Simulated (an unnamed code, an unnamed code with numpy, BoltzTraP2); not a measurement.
# GaN: hole mobility, acoustic against temperature, fitted and tested on a withheld row

The database entry behind the starting cell differs from later determinations by our own check (about 0.3 % short, ideal inner coordinate), so it need not match the best structure at ambient conditions.

System: GaN, 2 Ga and 2 N in the cell, space group P6_3mc. Cell as run: a = 3.180, b = 3.180, c = 5.166 Å, angles 90.0, 90.0, 120.0°, 4 atoms. From the study “GaN: polar coupling, polarons and model mobilities”.

Method: DFT PBEsol, scalar-relativistic, plane waves, PAW (unnamed code). Settings shared by all rows: cutoff 420 eV. The relaxation-time mobilities include in-scattering, computed again from the inputs after a first pass without it. The continuum model cannot tell whether a carrier traps itself on a few atoms, as holes do in many halides and oxides. Two models stand side by side: the polaron model dresses the carrier and counts polar modes alone, while the relaxation-time model keeps the bare mass and adds acoustic and impurity scattering, so their mobilities need not agree. Hellwarth's formula also reads low where kT is well under the phonon energy, by about 3kT/2ħω. These are closed-form models on parabolic, isotropic bands, good for trends.

Models at n = N_ionised = 1e16 cm^-3; no intervalley or optical deformation scattering.

Results; the value marked ? is withheld:

```csv
temperature (K),"hole mobility, acoustic (cm²/Vs)"
100,5590
150,3040
200,1980
300,1080
400,?
500,500
700,302
```

Fit the rows given and predict the hole mobility, acoustic at temperature = 400 K.

**Law.** Phonon-limited mobilities often follow a power of the temperature over a limited range, a straight line of ln μ against ln T. Only rows from 200 K up are used. In symbols, ln μ = c0 + c1 ln T, with hole mobility, acoustic in cm²/Vs.

**Fit.** Least squares on 4 rows: the means are 5.94195 for ln T and 6.62515 for ln μ; the sums about the means are Sxx = 0.916402 and Sxy = -1.37639. So c1 = Sxy/Sxx = -1.5019 and c0 = 6.62515 − c1 × 5.94195 = 15.55.

| temperature (K) | ln T | ln μ | computed | fit | computed − fit |
| --- | --- | --- | --- | --- | --- |
| 200 | 5.2983 | 7.5909 | 1980 | 1983.2 | -3.2 |
| 300 | 5.7038 | 6.9847 | 1080 | 1078.6 | 1.4 |
| 500 | 6.2146 | 6.2146 | 500 | 500.8 | -0.8 |
| 700 | 6.5511 | 5.7104 | 302 | 302.1 | -0.1 |

The exponent is c1 = -1.5, so μ goes as T^-1.5 over this range. This recovers the T^(−3/2) law that the deformation-potential formula has built in.

**Prediction.** At temperature = 400 K, ln T = 5.9915, the fit gives ln μ = 6.5514, so the law predicts 700.2 cm²/Vs. The computed value is 698 cm²/Vs, 2.2 below the prediction (0.3 % of it). The row lies between fitted rows, so this is an interpolation.

Measured cost of this study's runs, whether or not they are used above (PBEsol, GaN, 4 atoms), all on 4 threads of Arm Neoverse V2, shared host:

| program | run | k-mesh | cutoff | dense mesh | runs | wall time |
| --- | --- | --- | --- | --- | --- | --- |
| unnamed code | SCF | 6×6×4 | 420 eV | – | 1 | 0.65 s |
| unnamed code | relaxation of atoms | 12×12×6 | 420 eV | – | 2 | 6.2 to 8 s each |
| unnamed code | SCF, dense-mesh levels and bands, from a saved state | 12×12×6 | 420 eV | 24×24×12 | 1 | 11 s |
| unnamed code | SCF and states at listed k-points, from a saved state | 12×12×6 | 420 eV | – | 1 | 4.6 s |
| BoltzTraP2 | BoltzTraP2 interpolation and integration | – | – | 24×24×12 | 1 | 5 s |
| unnamed code | relaxation of atoms and states at listed k-points | 9×9×4 | 420 eV | – | 6 | 1.5 to 8.6 s each |
| unnamed code | DFPT phonons | 12×12×6 | 420 eV | – | 1 | 89 s |

[Launcher and loader lines and one remark on files are left out of these logs.]

[Logs are printed without paths, hosts, clocks, repeated set-up lines and the standing remarks that a program may print on its own settings, such as how far it seeks lower states.]

[Hosts, paths, dates, database ids (printed as entryN), source tags and the programs' standing remarks are cut or masked in the printed files.]
